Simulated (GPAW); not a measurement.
# CeAs: moments or none

Wanted: the moments of CeAs and the energy gained by spin polarisation.

Calculated with GPAW 26.7.0; PBE with U = 7.5 eV on Ce f; plane waves with GPAW's PAW setups, scalar-relativistic.

### 1. The starting structure

Symmetry: Fm-3m, No. 225, cubic system. Conventional cell: a = 6.060 Å, b = 6.060 Å, c = 6.060 Å, α = 90.00°, β = 90.00°, γ = 90.00°. Nearest to Ce lie 6 As at 3.03 Å. Nearest to As lie 6 Ce at 3.03 Å. Farther neighbours are not listed.

The settings of this session are not all sound (see the inputs), so it shows what such settings give, not the properties of the crystal.

### 2. Start 1: ferro +

Parallel moments need no larger cell; this start tests for a ferromagnetic state only. A Hubbard term is added for the open shell, at a value in common use.

The input, order1.py:

```python
import json
import numpy as np
from ase import Atoms
from ase.parallel import paropen, parprint
from gpaw import GPAW

atoms = Atoms(['Ce', 'As'],
    cell=[[0.0, 3.03, 3.03],
         [3.03, 0.0, 3.03],
         [3.03, 3.03, 0.0]],
    scaled_positions=[[0.0, 0.0, 0.0],
         [0.5, 0.5, 0.5]],
    pbc=True,
    magmoms=[1.0, 0.0])
atoms.calc = GPAW(mode={'name': 'pw', 'ecut': 700},
    xc='PBE',
    kpts={'size': (4, 4, 4), 'gamma': True},
    occupations={'name': 'fermi-dirac', 'width': 0.05},
    convergence={'density': 1e-05, 'energy': 1e-05},
    maxiter=200,
    mixer={'name': 'pulay', 'beta': 0.1, 'nmaxold': 3, 'weight': 1},
    charge=-0.1,
    setups={'Ce': ':f,7.5'},
    symmetry={'tolerance': 1e-4},
    txt='order1.txt')
e = atoms.get_potential_energy(force_consistent=True)
res = {'free_energy': e, 'energy_sigma0': atoms.get_potential_energy(), 'fermi_energy': atoms.calc.get_fermi_level()}
res['moments'] = atoms.get_magnetic_moments().tolist()
res['total'] = atoms.get_magnetic_moment()
parprint('site moments (muB):', np.round(res['moments'], 3))
parprint(f"total moment: {res['total']:.3f} muB")
parprint(f'free energy: {e:.6f} eV')
atoms.calc.write('order1.gpw')
with paropen('results.json', 'w') as f:
    json.dump(res, f)
```

Launch:

```bash
$ OMP_NUM_THREADS=1 python3 order1.py > order1.log
```

Output:

```text
site moments (muB): [ 0.651 -0.028]
total moment: 0.817 muB
free energy: -9.781985 eV

--- order1.txt ---
Input parameters:
  mode=PW(ecut=700),
  charge=-0.1,
  convergence={'density': 1e-05, 'energy': 1e-05},
  kpts=MonkhorstPack(size=(4, 4, 4), gamma=True),
  maxiter=200,
  mixer=Pulay(name='pulay', nmaxold=3, beta=0.1, weight=1, sigma=0.015, g_ss=None),
  occupations=Occupations(name='fermi-dirac', width=0.05),
  setups={'Ce': ':f,7.5'},
  symmetry=Symmetry(tolerance=0.0001),
  xc=XC(name='PBE')

Diagonalizing LCAO Hamiltonian
Converting LCAO to pw mode

                As

       Ce

Atoms  # Å, Bohr magnetons
|   | symbol |        x |        y |        z |    initial magnetic moments |
|---|--------|----------|----------|----------|-----------------------------|
| 0 |     Ce | 0.000000 | 0.000000 | 0.000000 | ( 0.0000,  0.0000,  1.0000) |
| 1 |     As | 3.030000 | 3.030000 | 3.030000 | ( 0.0000,  0.0000,  0.0000) |

Unit cell  # Å
| periodic |        x |        y |        z |  lengths |    angles |
|----------|----------|----------|----------|----------|-----------|
|      yes | 0.000000 | 3.030000 | 3.030000 | 4.285067 | 60.000000 |
|      yes | 3.030000 | 0.000000 | 3.030000 | 4.285067 | 60.000000 |
|      yes | 3.030000 | 3.030000 | 0.000000 | 4.285067 | 60.000000 |

Number of symmetries: 48

BZ-sampling:
  Number of BZ points: 64
  Number of IBZ points: 8

  Monkhorst-Pack size: [4, 4, 4]
  Monkhorst-Pack shift: [0.125, 0.125, 0.125]

K-points  # in reciprocal-cell coordinates
|   |                                coordinates |     weight |
|---|--------------------------------------------|------------|
| 0 | (  0.00000000,   0.00000000,   0.00000000) | 0.01562500 |
| 1 | (  0.25000000,   0.25000000,   0.00000000) | 0.09375000 |
| 2 | (  0.25000000,   0.25000000,   0.25000000) | 0.12500000 |
| 3 | (  0.50000000,   0.25000000,  -0.25000000) | 0.09375000 |
| 4 | (  0.50000000,   0.25000000,   0.25000000) | 0.18750000 |
| 5 | (  0.50000000,   0.50000000,   0.00000000) | 0.04687500 |
| 6 | (  0.50000000,   0.50000000,   0.25000000) | 0.37500000 |
| 7 | (  0.50000000,   0.50000000,   0.50000000) | 0.06250000 |

Plane wave coefficients: 2362
Cutoff: 700.0 eV

Spin-components: 2 (collinear spins)
Bands:           15
Projectors:      13
Spin-degeneracy: 1
Datatype:        complex128

Parallelization:
  kpt:    1
  domain: 1
  band:   1

Density:
  Valence electrons: 17.0
  Components: 2
  Grid points: [27 27 27]
  Charge: -0.1  # |e|

Potential:
  Grid points: [27 27 27]

species:
  Ce:
    name:    Cerium
    Z:       58.0
    valence: 12
    core:    46
    charge:  0.0  # [|e|]
    Hubbard: {U: 7.5,  # eV
              l: 3,
              scale: True}
    compensation charges:
      type: gauss
      rc: 0.35  # [Å]
      lmax: 2
    cutoffs:
      filter: 1.17  # [Å]
      core: 2.14  # [Å]
    projectors
    | kind |    occ | energy [eV] | rcut [Å] |
    |------|--------|-------------|----------|
    |   5s |  2.000 |     -40.589 |    1.164 |
    |   6s |  2.000 |      -3.745 |    1.164 |
    |   5p |  6.000 |     -23.225 |    1.164 |
    |   6p |  0.000 |      -1.348 |    1.164 |
    |   5d |  1.000 |      -3.058 |    1.164 |
    |   4f |  1.000 |      -5.376 |    1.164 |
    |    d |        |      24.153 |    1.164 |
    |    f |        |      21.835 |    1.164 |

    Using partial waves for Ce as LCAO basis

  As:
    name:    Arsenic
    Z:       33.0
    valence: 5
    core:    28
    charge:  0.0  # [|e|]
    compensation charges:
      type: gauss
      rc: 0.33  # [Å]
      lmax: 2
    cutoffs:
      filter: 1.87  # [Å]
      core: 2.96  # [Å]
    projectors
    | kind |    occ | energy [eV] | rcut [Å] |
    |------|--------|-------------|----------|
    |   4s |  2.000 |     -14.487 |    1.058 |
    |   4p |  3.000 |      -5.196 |    1.058 |
    |    s |        |      12.725 |    1.058 |
    |    p |        |      22.016 |    1.058 |
    |    d |        |       0.000 |    1.058 |

    Using partial waves for As as LCAO basis

Reference energy: -302607.296265  # eV

eigensolver:
  PPCG
  Converge bands: occupied
  niter=2

density mixing:
  Pulay-Mixer
  Linear mixing parameters: 0.1
  Old densities: 3
  No metric

occupation numbers:
  Fermi-Dirac:
    width: 0.0500  # eV

poisson solver:
  ecut: 5600.0  # eV
  uniform background charge: -0.1  # electrons

xc functional:
  name: PBE with 2 nearest neighbor stencil

convergence criteria:
- Maximum integral of absolute [dens]ity change: 1e-05 electrons / valence electron
- Maximum [total energy] change in last 3 cyles: 1e-05 eV / valence electron
- Maximum integral of absolute [eigenst]ate change: 4e-08 eV^2 / valence electron
maximum number of iterations: 200

SCF iterations
|iter     |      energy | eigst |  dens |  magmom |
|---------|-------------|-------|-------|---------|
|iter:   1|       0s |   -9.755925 | -0.48 |       |  +0.9960|
|iter:   2|       2s |   -9.633181 | -1.25 | -0.95 |  +0.9784|
|iter:   3|       4s |   -9.631227 | -1.16 | -1.08 |  +0.9408|
|iter:   4|       6s |   -9.656345 | -1.71 | -1.18 |  +0.9418|
|iter:   5|       8s |   -9.664533 | -2.34 | -1.16 |  +0.8962|
|iter:   6|      10s |   -9.694906 | -1.77 | -1.19 |  +0.6201|
|iter:   7|      12s |   -9.695252 | -2.77 | -1.59 |  +0.6195|
|iter:   8|      14s |   -9.712384 | -2.52 | -1.73 |  +0.6244|
|iter:   9|      16s |   -9.707257 | -2.55 | -1.77 |  +0.6332|
|iter:  10|      18s |   -9.708284 | -3.52 | -1.91 |  +0.6346|
[... 41 iterations left out ...]
|iter:  52|      94s |   -9.763079c| -7.94c| -4.77 |  +0.8175|
|iter:  53|      96s |   -9.763077c| -7.97c| -4.81 |  +0.8175|
|iter:  54|      98s |   -9.763079c| -7.75c| -4.74 |  +0.8175|
|iter:  55|      99s |   -9.763080c| -7.62c| -4.76 |  +0.8175|
|iter:  56|     101s |   -9.763085c| -7.30 | -4.71 |  +0.8174|
|iter:  57|     103s |   -9.763081c| -7.48c| -4.53 |  +0.8175|
|iter:  58|     105s |   -9.763077c| -7.61c| -4.69 |  +0.8175|
|iter:  59|     107s |   -9.763083c| -7.15 | -4.64 |  +0.8175|
|iter:  60|     109s |   -9.763081c| -7.52c| -4.69 |  +0.8175|
|iter:  61|     110s |   -9.763082c| -7.93c| -5.02c|  +0.8175|

Converged in 61 steps
Energy contributions relative to reference atoms: (reference = -302607.296265)

Energy contributions:
  Kinetic:         -16.500453
  Coulomb:          12.987717
  Zero:              1.114056
  External:          0.000000
  Xc:               -7.345498
  Entropy:          -0.037806
  Spinorbit:         0.000000
  ----------------------------
  Free energy:      -9.781985
  Extrapolated:     -9.763082

dipole moment: (-39.703037, -39.703037, -39.703037)  # |e|*Ang

Total magnetic moment: (0.000000, 0.000000, 0.817472)

Local magnetic moments
|        x |        y |         z |
|----------|----------|-----------|
| 0.000000 | 0.000000 |  0.650914 |  # Ce   0
| 0.000000 | 0.000000 | -0.028287 |  # As   1

Fermi level: 9.054
Eigenvalues  # (at kpt = [0.000, 0.000, 0.000])
| band index |      eig [eV] | occ [0-1] |      eig [eV] | occ [0-1] |
|------------|---------------|-----------|---------------|-----------|
|          0 |       -27.308 |     1.000 |       -26.956 |     1.000 |
|          1 |        -9.659 |     1.000 |        -9.360 |     1.000 |
|          2 |        -9.659 |     1.000 |        -9.360 |     1.000 |
|          3 |        -9.659 |     1.000 |        -9.360 |     1.000 |
|          4 |        -2.027 |     1.000 |        -2.027 |     1.000 |
|          5 |         7.829 |     1.000 |         8.292 |     1.000 |
|          6 |         7.829 |     1.000 |         8.292 |     1.000 |
|          7 |         7.829 |     1.000 |         8.292 |     1.000 |
|          8 |         9.246 |     0.021 |         9.432 |     0.001 |
|          9 |         9.246 |     0.021 |         9.432 |     0.001 |
|         10 |         9.246 |     0.021 |         9.432 |     0.001 |
|         11 |        10.356 |     0.000 |        10.839 |     0.000 |
|         12 |        10.356 |     0.000 |        11.311 |     0.000 |
|         13 |        10.356 |     0.000 |        11.311 |     0.000 |
|         14 |        10.537 |     0.000 |        11.311 |     0.000 |

No gap
No difference between direct/indirect transitions
```

Wall time 2 min (1 MPI rank of Intel Xeon Platinum 8259CL at 2.50GHz (Skylake/Cascade Lake), shared host); peak memory 0.2 GiB.

Read from the output:

```yaml
magnetization: 0.8175 μB
final_state: ferromagnetic
largest_moment: 0.6509 μB
```

After 61 cycles the largest moment stands at 0.651 μB.

(Continued in part 2 of 2.)

[Logs and program files are shortened in this print: banners, set-up blocks, solver, clock and traceback lines can be left out without a mark of their own.]

[Logs are printed without paths, hosts, clocks, repeated set-up lines and the standing remarks that a program may print on its own settings, such as how far it seeks lower states.]

[Hosts, paths, dates, database ids (printed as entryN), source tags and the programs' standing remarks are cut or masked in the printed files.]

[Where a cell is said to come from a database of computed structures, the database is the Materials Project.]
